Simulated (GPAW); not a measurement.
# Calculated records

```
! title: A 7-layer slab of Au(111): simulated STM images
! method: GPAW, PAW setups; slab in vacuum (and 1 further level or step)
! program: GPAW 26.7.0
! settings of one run: mode pw, cutoff 400 eV, PBE, k mesh (13, 13), fermi-dirac smearing, smearing width 0.1 eV, nbands 160, dipole on, probe 6.8 Å, height 3.5 Å, STM (-0.5, 0.5) V
! cost: 2 runs, 40 min in all on 1 thread of Intel Xeon Platinum 8488C (Sapphire Rapids), shared host (the runs of this entry)
! notes: The measured value for this face is 5.33 eV (as compiled in ”Properties of real metallic surfaces: Effects of density functional semilocality and van der Waals nonlocality”, 2017, arxiv:1702.08515); the relaxed upper face lies 0.074 eV under it with PBE. Measured work functions scatter by a tenth of an eV or more between methods. The clean face reconstructs (W and Mo (100) only when cold), while this slab is an unreconstructed 1×1 cell, so the two are not the same surface. The images are of Tersoff-Hamann type: an s-wave tip, no tip-sample forces, heights closer than in a microscope. The in-plane lattice was kept as typed, which isn’t the functional’s own and leaves some strain; spin-orbit coupling and temperature are left out.
! work function, upper and lower face: 5.256 and 5.137 eV
! dipole along the normal: -0.00503 e Å
! corrugation at -0.5 V: 0.0454 Å
! corrugation at 0.5 V: 0.0342 Å
CELL_PARAMETERS angstrom
2.88500 0.00000 0.00000
1.44250 2.49848 0.00000
0.00000 0.00000 32.13353
ATOMIC_POSITIONS crystal
Au 0.00000 0.00000 0.28008
Au 0.33333 0.33333 0.35339
Au 0.66667 0.66667 0.42669
Au 0.00000 0.00000 0.50422
Au 0.33333 0.33333 0.58167
Au 0.66667 0.66667 0.65856
Au 0.00000 0.00000 0.73741
```

[Logs are printed without paths, hosts, clocks, repeated set-up lines and the standing remarks that a program may print on its own settings, such as how far it seeks lower states.]

[Hosts, paths, dates, database ids (printed as entryN), source tags and the programs' standing remarks are cut or masked in the printed files.]
